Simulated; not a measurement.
# Monolayer P: surface electronic structure, part 3 of 3

How far below the vacuum do the levels of monolayer P lie, and where along the normal do they sit?

DFT, PBE, plane-wave PAW, default files, scalar-relativistic.

So far. Step 2 (The crystal that the slab is cut from): The DOS rests on a finite mesh, so a small value at the Fermi level is uncertain. At the Fermi level the DOS is 0.02 states/eV a cell, a small value.

## 4. Bands by layer (continued)

Window up to 5.0 eV. Shell moments, by row:

| element | shell | occupied states an atom | centre of occupied part (eV) | rms width of occupied part (eV) | centre up to the window's top (eV) | rms width up to the window's top (eV) |
| --- | --- | --- | --- | --- | --- | --- |
| P | 3s | 1.617 | -9.525 | 4.07 | -7.822 | 5.685 |
| P | 3p | 3.295 | -4.657 | 3.387 | -1.915 | 4.597 |

The spectra weight each projected shell by its atomic cross section (Dirac–Hartree–Slater) and angular factor, for unpolarised light with the analyser at 90° from the beam. Broadening, on top of any smearing of the DOS itself: a Gaussian of 0.1 eV and a Lorentzian of 0.2 eV plus 0.08 times the binding energy (full widths), Fermi edge at 20 K. Each atom is damped by exp[−depth/(λ cos θ)], θ = 45° from the normal, λ from the universal curve. Curves are cut 10 eV under the photon energy, above any shell that the free atom's threshold puts out of reach, or at the lower edge of the window: 11.2 eV at 21.2 eV, 17 eV at 60 eV, 17 eV at 1486.7 eV and 17 eV at 5950 eV. Dipole terms alone, which is rough above 3 keV; no background, satellites or final-state effects.

Share of each shell in the spectrum's area (%), by photon energy:

| shell | 21.2 eV | 60 eV | 1486.7 eV | 5950 eV |
| --- | --- | --- | --- | --- |
| P 3s | 5.6 | 37.3 | 73.1 | 91.6 |
| P 3p | 94.4 | 62.7 | 26.9 | 8.4 |

Cross sections used, in Mb an electron:

| shell | 21.2 eV | 60 eV | 1486.7 eV | 5950 eV |
| --- | --- | --- | --- | --- |
| P 3s | 0.075 | 0.18 | 7.5e-4 | 2.4e-5 |
| P 3p | 0.40 | 0.17 | 1.6e-4 | 1.5e-6 |

Regions along c: top from 10.1 to 13.6 Å, middle from 7.2 to 9.9 Å.

States with weight above 0.08 nearest the zero at X of the zone, within the window kept, -7.4 to 3.7 eV (levels that the program groups as degenerate share a row):

```
E (eV)  weight, total  weight, top  weight, middle
 -3.11           2.00         0.48            0.78
 -2.63           2.00         0.13            1.49
 -1.04           2.00         0.19            1.45
  2.04           2.00         0.29            1.15
  3.40           2.00         0.17            1.38
  3.60           2.00         0.51            0.86
```

States with weight above 0.08 nearest the zero at Γ of the zone, within the window kept, -7.4 to 3.7 eV (levels that the program groups as degenerate share a row):

| E (eV) | weight, total | weight, top | weight, middle |
| --- | --- | --- | --- |
| -4.71 | 1.00 | 0.10 | 0.70 |
| -4.51 | 1.00 | 0.17 | 0.48 |
| -3.54 | 1.00 | 0.05 | 0.78 |
| -1.87 | 1.00 | 0.17 | 0.51 |
| -1.82 | 1.00 | 0.09 | 0.67 |
| 0.00 | 1.00 | 0.23 | 0.40 |
| 0.74 | 1.00 | 0.26 | 0.42 |
| 1.49 | 1.00 | 0.10 | 0.67 |
| 2.65 | 1.00 | 0.10 | 0.65 |
| 3.41 | 1.00 | 0.04 | 0.81 |

States with weight above 0.08 nearest the zero at Y of the zone, within the window kept, -7.4 to 3.7 eV (levels that the program groups as degenerate share a row):

```
E (eV)  weight, total  weight, top  weight, middle
 -4.82           2.00         0.15            1.50
 -2.74           2.00         0.22            1.31
 -2.04           2.00         0.44            0.88
  1.30           2.00         0.24            1.24
  1.93           2.00         0.24            1.24
  3.53           2.00         0.49            0.89
```

States with weight above 0.08 nearest the zero at S of the zone, within the window kept, -7.4 to 3.7 eV (levels that the program groups as degenerate share a row):

```
E (eV)  weight, total  weight, top  weight, middle
 -5.03           2.00         0.22            1.29
 -4.89           2.00         0.24            1.26
 -1.32           2.00         0.49            0.74
  2.40           2.00         0.46            0.91
```

The largest force component on a free atom is 0.096 eV/Å. The relaxation held a dispersion term that this run leaves out, so the two needn't agree; the term doesn't enter the levels.

## 5. Maps in the surface zone

Analysers record intensity over the zone at fixed energy, so the same weights are taken on a square grid of wave vectors.

Contents of input.yaml:

```yaml
crystal:
  lattice:
    - [4.4211036847, 0.0, 0.0]
    - [0.0, 3.3059928905, 0.0]
    - [0.0, 0.0, 17.13076816]
  atoms:
    - { symbol: P, position: [0.4179076794, 0.0, 0.5618927017] }
    - { symbol: P, position: [0.0820923206, 0.5, 0.5618927017] }
    - { symbol: P, position: [0.9179076794, 0.5, 0.4381072983] }
    - { symbol: P, position: [0.5820923206, 0.0, 0.4381072983] }
kpoints:
  mp_grid: { grid: [6, 8, 1] }
scf:
  occupations: { method: fermi_dirac, width: 0.02 }
  n_extra_bands: 8
hamiltonian:
  xc: pbe
  pseudopotentials: { kind: paw }
output:
  forces: true
  write_potential: true
  volumetric_format: []
  eigenstates:
    kpoints:
      - [0.1732224, 0.381756, 0.0]
      - [0.2765696, 0.381756, 0.0]
      - [0.3799168, 0.381756, 0.0]
      - [0.483264, 0.381756, 0.0]
      - [-0.4133888, 0.381756, 0.0]
      - [-0.3100416, 0.381756, 0.0]
      # [... 73 more points ...]
      - [-0.1033472, 0.0, 0.0]
      - [0.0, 0.0, 0.0]
    e_range: [-3.0, 1.5]
    unfold:
      supercell_matrix: [[1, 0, 0], [0, 1, 0], [0, 0, 1]]
      layers:
        axis: 3
        edges: [0.204311, 0.408621, 0.423215, 0.576785, 0.591379, 0.795689]
```

Launch:

```bash
dft run input.yaml --threads 2 --pin off --max-ram 4096MiB --backend cpu --events-out ev --progress --plain --runs-dir out
```

Numbers of over 12 decimals in the logs are rounded to 6 here.

Output:

```text
[...]
Crystal: 4 atoms, lattice volume = 250.386 Å³
Basis set: ecut = 420 eV, 4949 PW (Γ), exchange–correlation on 60×48×240 points (8 copies of the dense FFT grid, shifted against one another)
Bands: 18, of which v1, the nominal top of the filled ones, is band 10 counted from 1 (9 counted from 0)
Symmetry: 8 space group operations
[...]
k-points: 20 of 48
[...]
SCF iter   1: F=—  HF=-3022.628136 eV  |F-HF|=—  |Δ(HF+E_count)|=         —  Δρ=1.56e-3  dr2=8.01e-3  ethr=1.77e-3  ⟨swp⟩=10.7  Hψ=3128  notcnv=0
[...]
SCF iter   6: F=-3022.627759 eV  HF=-3022.627759 eV  |F-HF|=1.44e-9  |Δ(HF+E_count)|=   3.82e-7  Δρ=9.59e-7  dr2=5.34e-9  ethr=5.00e-10  ⟨swp⟩=18.2  Hψ=3349  notcnv=0
SCF 1 converged in 6 iterations: F = -3022.627759 eV  dr2 = 5.34e-9
[...]
SCF converged after 6 iterations
Free energy (F): -3022.627759 eV
[...]
Internal energy: -3022.627759 eV  (E = F + TS)
E sigma→0 (E₀):  -3022.627759 eV
Fermi energy:    -0.874644 eV
[...]
--- Forces (eV/Å), atoms counted from 1 ---
  atom   1  P     -0.00206598    -0.00000000     0.09612237
  atom   2  P      0.00206598    -0.00000000     0.09612237
  atom   3  P     -0.00206598    -0.00000000    -0.09612237
  atom   4  P      0.00206598    -0.00000000    -0.09612237
  max |Σ_I F_I| component: 8.33e-17 eV/Å
--- Band table (eV; the first three rows and the last of 20) ---
  k-point 0: bands = [... 6 lower, -4.7894, -3.1188, -3.0700, -1.2462, -0.5049, 0.2440, 1.3993, 2.1669, ... 4 higher]
  k-point 1: bands = [... 6 lower, -5.6284, -3.8556, -3.0317, -1.3075, -0.3263, 1.2488, 1.6354, 2.6002, ... 4 higher]
  k-point 2: bands = [... 6 lower, -5.3137, -4.1935, -2.9423, -1.7335, -0.0072, 0.1958, 1.9766, 2.3686, ... 4 higher]
  k-point 19: bands = [... 6 lower, -6.1408, -6.1408, -2.5693, -2.5693, 1.1555, 1.1555, 3.0392, 3.0392, ... 4 higher]
```

Run time: 11 s. Hardware: 2 threads of Arm Neoverse V2, shared host; peak memory 0.49 GiB.

A(k, E = -0.30 eV), top over kx and ky. Zero: valence-band maximum; centre [0, 0, 0]; axes [1, 0, 0], [0, 1, 0].

Values in eV⁻¹, 12 rows by 16 columns, each cell a mean:
```
0.019 0.022 0.018 0.017 0.019 0.021 0.018 0.016 0.016 0.018 0.021 0.019 0.017 0.018 0.022 0.019
0.017 0.020 0.020 0.021 0.021 0.019 0.017 0.014 0.014 0.017 0.019 0.021 0.021 0.020 0.020 0.017
0.019 0.022 0.018 0.015 0.018 0.021 0.020 0.021 0.021 0.020 0.021 0.018 0.015 0.018 0.022 0.019
0.031 0.017 0.013 0.012 0.014 0.018 0.044 0.136 0.136 0.044 0.018 0.014 0.012 0.013 0.017 0.031
0.044 0.026 0.029 0.022 0.028 0.030 0.115 0.248 0.248 0.115 0.030 0.028 0.022 0.029 0.026 0.044
0.051 0.131 0.167 0.046 0.137 0.143 0.147 0.215 0.215 0.147 0.143 0.137 0.046 0.167 0.131 0.051
0.051 0.131 0.167 0.046 0.137 0.143 0.147 0.215 0.215 0.147 0.143 0.137 0.046 0.167 0.131 0.051
0.044 0.026 0.029 0.022 0.028 0.030 0.115 0.248 0.248 0.115 0.030 0.028 0.022 0.029 0.026 0.044
0.031 0.017 0.013 0.012 0.014 0.018 0.044 0.136 0.136 0.044 0.018 0.014 0.012 0.013 0.017 0.031
0.019 0.022 0.018 0.015 0.018 0.021 0.020 0.021 0.021 0.020 0.021 0.018 0.015 0.018 0.022 0.019
0.017 0.020 0.020 0.021 0.021 0.019 0.017 0.014 0.014 0.017 0.019 0.021 0.021 0.020 0.020 0.017
0.019 0.022 0.018 0.017 0.019 0.021 0.018 0.016 0.016 0.018 0.021 0.019 0.017 0.018 0.022 0.019
```
Columns: kx (Å⁻¹) from -1.18 to 1.18; rows upwards: ky (Å⁻¹) from -1.18 to 1.18.

A(k, E = -0.80 eV), top over kx and ky. Zero: valence-band maximum; centre [0, 0, 0]; axes [1, 0, 0], [0, 1, 0].

Ten even steps from '_' (0.018 eV⁻¹) to '@' (0.506 eV⁻¹):
```
..::..____....______....____..::..
__..........__________..........__
__..........__________..........__
__::..____....______....____..::__
::..________::**@@**::________..::
##__________::--..--::__________##
@@--==--====--..__..--====--==--@@
%%..__++____**..__..**____++__..%%
##____::____##..__..##____::____##
%%..__++____**..__..**____++__..%%
@@--==--====--..__..--====--==--@@
##__________::--..--::__________##
::..________::**@@**::________..::
__::..____....______....____..::__
__..........__________..........__
__..........__________..........__
..::..____....______....____..::..
```
Columns: kx (Å⁻¹) from -1.18 to 1.18; rows upwards: ky (Å⁻¹) from -1.18 to 1.18.

Levels are drawn here with a half width of 0.15 eV, so heights of A(k,E) don't compare between steps with other widths.

In the map at -0.30 eV the intensity peaks 0.44 Å⁻¹ from the map's centre (the map runs past the first zone), and 11 % of the points pass 30 % of that peak; the grid step of 0.15 Å⁻¹ is coarse against sharp contours.

## 6. What came out

```json
{
 "ionisation potential": "4.91 eV",
 "electron affinity (Kohn–Sham)": "4.16 eV"
}
```

The valence top of monolayer P lies 4.91 eV below the vacuum and the lowest empty level 4.16 eV. The gap on the path is nearly direct (the least direct gap, at Γ, is within 0.03 eV). At 21.2 eV the valence spectrum has its highest listed peaks within 10.8 eV at 1.5 eV (P 3p), 3.3 eV (P 3p), 5.0 eV (P 3p) and 9.3 eV (P 3p). At 1486.7 eV the valence spectrum has its highest listed peaks within 16.6 eV at 1.5 eV (P 3p), 3.3 eV (P 3p), 4.5 eV (P 3s), 9.3 eV (P 3s) and 12.4 eV (P 3s). The shell named is the one with most of the intensity, cross sections included, not always the one with most states there. In the main run, from 1486.7 eV towards hard X-rays the P 3s share grows by 19 points, as its cross section falls more slowly with photon energy than those of the shells it gains on. The affinity uses the Kohn–Sham gap, which is too small, so the true affinity is lower and the true ionisation potential usually higher.

[Logs are printed without paths, hosts, clocks, repeated set-up lines and the standing remarks that a program may print on its own settings, such as how far it seeks lower states.]

[Hosts, paths, dates, database ids (printed as entryN), source tags and the programs' standing remarks are cut or masked in the printed files.]

[Maps of the electrostatic potential energy from the program leave out the sawtooth potential of an applied field or a dipole correction, so their vacuum need not be flat; work functions include it.]
